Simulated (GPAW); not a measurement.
## Energy-loss spectra of CaO (Lime) at finite momentum

What would EELS show for CaO (Lime) at finite q?

Method: DFT, PBE, plane-wave PAW (GPAW data sets), scalar-relativistic, RPA, finite momentum transfer, in GPAW 26.7.0.

### 1. The starting structure

It takes space group Fm-3m (No. 225, cubic). The conventional cell has a = 4.813 Å, b = 4.813 Å, c = 4.813 Å, α = 90.00°, β = 90.00°, γ = 90.00°. Ca has 6 O at 2.41 Å nearest. Nearest to O lie 6 Ca at 2.41 Å. Farther neighbours and most contacts between anions are not listed.

Coordinates:

```cif
data_structure
_symmetry_space_group_name_H-M 'Fm-3m'
_symmetry_Int_Tables_number 225
_cell_length_a 4.8130
_cell_length_b 4.8130
_cell_length_c 4.8130
_cell_angle_alpha 90.000
_cell_angle_beta 90.000
_cell_angle_gamma 90.000
_cell_volume 111.49
loop_
_atom_site_label
_atom_site_type_symbol
_atom_site_symmetry_multiplicity
_atom_site_Wyckoff_symbol
_atom_site_fract_x
_atom_site_fract_y
_atom_site_fract_z
_atom_site_occupancy
Ca1 Ca 4 a 0.00000 0.00000 0.00000 1
O1 O 4 b 0.50000 0.00000 0.00000 1
```

### 2. Bands for the response

The response needs many more empty bands than the density does.

This step: DFT, PBE, plane-wave PAW (GPAW data sets), scalar-relativistic, bands at fixed density (GPAW 26.7.0).

The input, nscf.py:

```python
from ase.dft.bandgap import bandgap
from gpaw import GPAW, FermiDirac

calc = GPAW('gs.gpw').fixed_density(kpts={'size': (12, 12, 12), 'gamma': True}, nbands=37, convergence={'bands': 31},
                                    occupations=FermiDirac(0.001), txt='nscf.txt')
print('gap (eV)', bandgap(calc, output=None)[0])
print('direct gap (eV)', bandgap(calc, direct=True, output=None)[0])
print('top band over the Fermi level (eV)', min(calc.get_eigenvalues(kpt=k)[30] for k in range(len(calc.get_ibz_k_points()))) - calc.get_fermi_level())
calc.write('full.gpw', mode='all')
```

Command:

```console
> OMP_NUM_THREADS=1 python nscf.py
```

Numbers of over 12 decimals in the logs are rounded to 6 here.

The log of the run:

```text
Diagonalizing LCAO Hamiltonian
Converting LCAO to pw mode
convergence criteria:
- Maximum integral of absolute [eigenst]ate change: 4e-08 eV^2 / valence electron
maximum number of iterations: 150

SCF iterations
|iter     |      energy | eigst |  dens |
|iter:   1||             | +3.60 |       |
|iter:   2||             | +1.82 |       |
|iter:   3||             | +0.07 |       |
[...]
|iter:   8||             | -6.29 |       |
|iter:   9||             | -7.05 |       |
|iter:  10||             | -7.66c|       |
SCF steps: 10
  __  _  _
 | _ |_)|_||  |
 |__||  | ||/\| - 26.7.0

Versions:
  Python: 3.12.14
  ASE:    3.29.0
  Numpy:  2.5.5
  Scipy:  1.18.1
  Libxc:  7.0.0

Input parameters:
  mode=PW(ecut=500.0),
  convergence={'bands': 31},
  gpts=array([18, 18, 18]),
  kpts=MonkhorstPack(size=(12, 12, 12), gamma=True),
  maxiter=150,
  nbands=37,
  occupations=Occupations(name='fermi-dirac', width=0.001, fixmagmom=False),
  parallel={},
  xc=XC(name='PBE')

--- standard output ---
gap (eV) 3.693897
direct gap (eV) 4.069274
top band over the Fermi level (eV) 38.283839
```

Elapsed: 43 s, on 1 thread of Arm Neoverse V1, shared host; peak memory 0.17 GiB.

Read-outs, printed or worked out from the files:

```
gap on the k-mesh      : 3.694 eV
direct gap on the mesh : 4.069 eV
```

### 3. Loss at finite momentum

The inverse dielectric function at finite momentum is what electrons and inelastic X-rays measure.

This step: DFT, PBE, plane-wave PAW (GPAW data sets), scalar-relativistic, RPA, finite momentum transfer (GPAW 26.7.0).

The input, eels.py:

```python
import numpy as np
from gpaw.response.df import DielectricFunction

df = DielectricFunction('full.gpw', frequencies={'type': 'nonlinear', 'domega0': 0.03, 'omega2': 8},
                        ecut=50,
                        eta=0.15,
                        nbands=31,
                        txt='df.txt')
for i, q_c in enumerate([[0.0833333333, 0.0000000000, 0.0000000000], [0.1666666667, 0.0000000000, 0.0000000000], [0.2500000000, 0.0000000000, 0.0000000000], [0.3333333333, 0.0000000000, 0.0000000000], [0.4166666667, 0.0000000000, 0.0000000000]]):
    df.get_eels_spectrum(xc='RPA', q_c=np.array(q_c), filename=f'eels_{i}.csv')
```

Command:

```console
> OMP_NUM_THREADS=1 python eels.py
```

The log of the run:

```text
Using integrator: PointIntegrator
NonLinearFrequencyDescriptor(from 0.000 to 84.484 eV, 525 points)
Nonperiodic BCs:  [False False False]
Using integrator: PointIntegrator
NonLinearFrequencyDescriptor(from 0.000 to 84.484 eV, 525 points)
Nonperiodic BCs:  [False False False]

Calculating chi0 body with:
    Ground state adapter containing:
    Number of spins: 1
    Number of kpoints: 1728
    Number of irreducible kpoints: 72
    Number of completely occupied states: 8
    Number of partially occupied states: 8

    Linear response parametrization:
    q_c: [0.0833333333, 0.0, 0.0]
    Number of frequency points: 525
    Planewave cutoff: 50.0
    Number of bands: 31
    Number of planewaves: 18
    Broadening (eta): 0.15

Integrating chi0 body.

Symmetries of q_c:
    Direct symmetries (Uq -> q): 6
    Indirect symmetries (TUq -> q): 0
In total 6 allowed symmetries.

364 groups of equivalent kpoints. 78.935185% reduction.

Integral kind: spectral function
```

Elapsed: 56 s, on 1 thread; peak memory 0.2 GiB.

Numbers from this step:

| Item | Value |
| --- | --- |
| centre of weight of the strongest loss peak in the window | 12.21 eV |

The loss function −Im 1/ε(q,E) has structure finer than the step of the table below, so its rows give means over 2 eV, whole bins alone (the curve runs from 0 to 36 eV). Peaks (eV: height): q = 0.19 Å⁻¹ 12.3: 2.09, 17.0: 0.689, 19.9: 0.793; q = 0.38 Å⁻¹ 12.2: 1.96, 16.5: 0.662, 19.8: 0.762; q = 0.57 Å⁻¹ 12.2: 1.78, 17.0: 0.643, 19.2: 0.731; q = 0.75 Å⁻¹ 12.3: 1.61, 19.3: 0.726, 24.5: 0.511; q = 0.94 Å⁻¹ 12.3: 1.52, 19.3: 0.681, 24.7: 0.491.

The momentum lies along (-0.58, 0.58, 0.58). Loss function −Im 1/ε(q,E) against energy loss; means over each step:

```
energy loss (eV)  q = 0.19 Å⁻¹  q = 0.38 Å⁻¹  q = 0.57 Å⁻¹  q = 0.75 Å⁻¹  q = 0.94 Å⁻¹
               2       0.00223       0.00206       0.00184       0.00163       0.00144
               4        0.0213        0.0162       0.00995       0.00618       0.00471
               6        0.0962        0.0868        0.0727        0.0566        0.0440
               8         0.140         0.137         0.134         0.131         0.129
              10         0.231         0.235         0.237         0.232         0.217
              12          1.16          1.12          1.05         0.953         0.838
              14         0.382         0.370         0.355         0.335         0.306
              16         0.571         0.555         0.515         0.455         0.387
              18         0.564         0.538         0.501         0.463         0.414
              20         0.662         0.648         0.620         0.579         0.526
              22         0.330         0.327         0.322         0.305         0.272
              24         0.318         0.338         0.367         0.395         0.408
              26         0.307         0.315         0.327         0.343         0.366
              28         0.269         0.276         0.289         0.305         0.324
              30         0.359         0.378         0.407         0.445         0.456
              32         0.731         0.753         0.785         0.820         0.788
              34          1.10          1.06          1.02         0.975         0.859
```

### 4. Outcome

```yaml
centre_of_weight_of_the_strongest_loss_peak_in_the_window: 12.2 eV
```

At q = 0.19 Å⁻¹ the loss function has distinct maxima near 12.3 eV, 17.0 eV, 19.9 eV and 34.0 eV. Heights and fine structure depend on the k-mesh and the broadening typed. The window ends at 36 eV, and stronger loss can lie above it. Excitons are missing, and the PBE gap sets the onset of loss too low as a rule.

[Machine, clock and banner lines and Python warnings are left out of the logs.]

[Logs are printed without paths, hosts, clocks, repeated set-up lines and the standing remarks that a program may print on its own settings, such as how far it seeks lower states.]

[Hosts, paths, dates, database ids (printed as entryN), source tags and the programs' standing remarks are cut or masked in the printed files.]
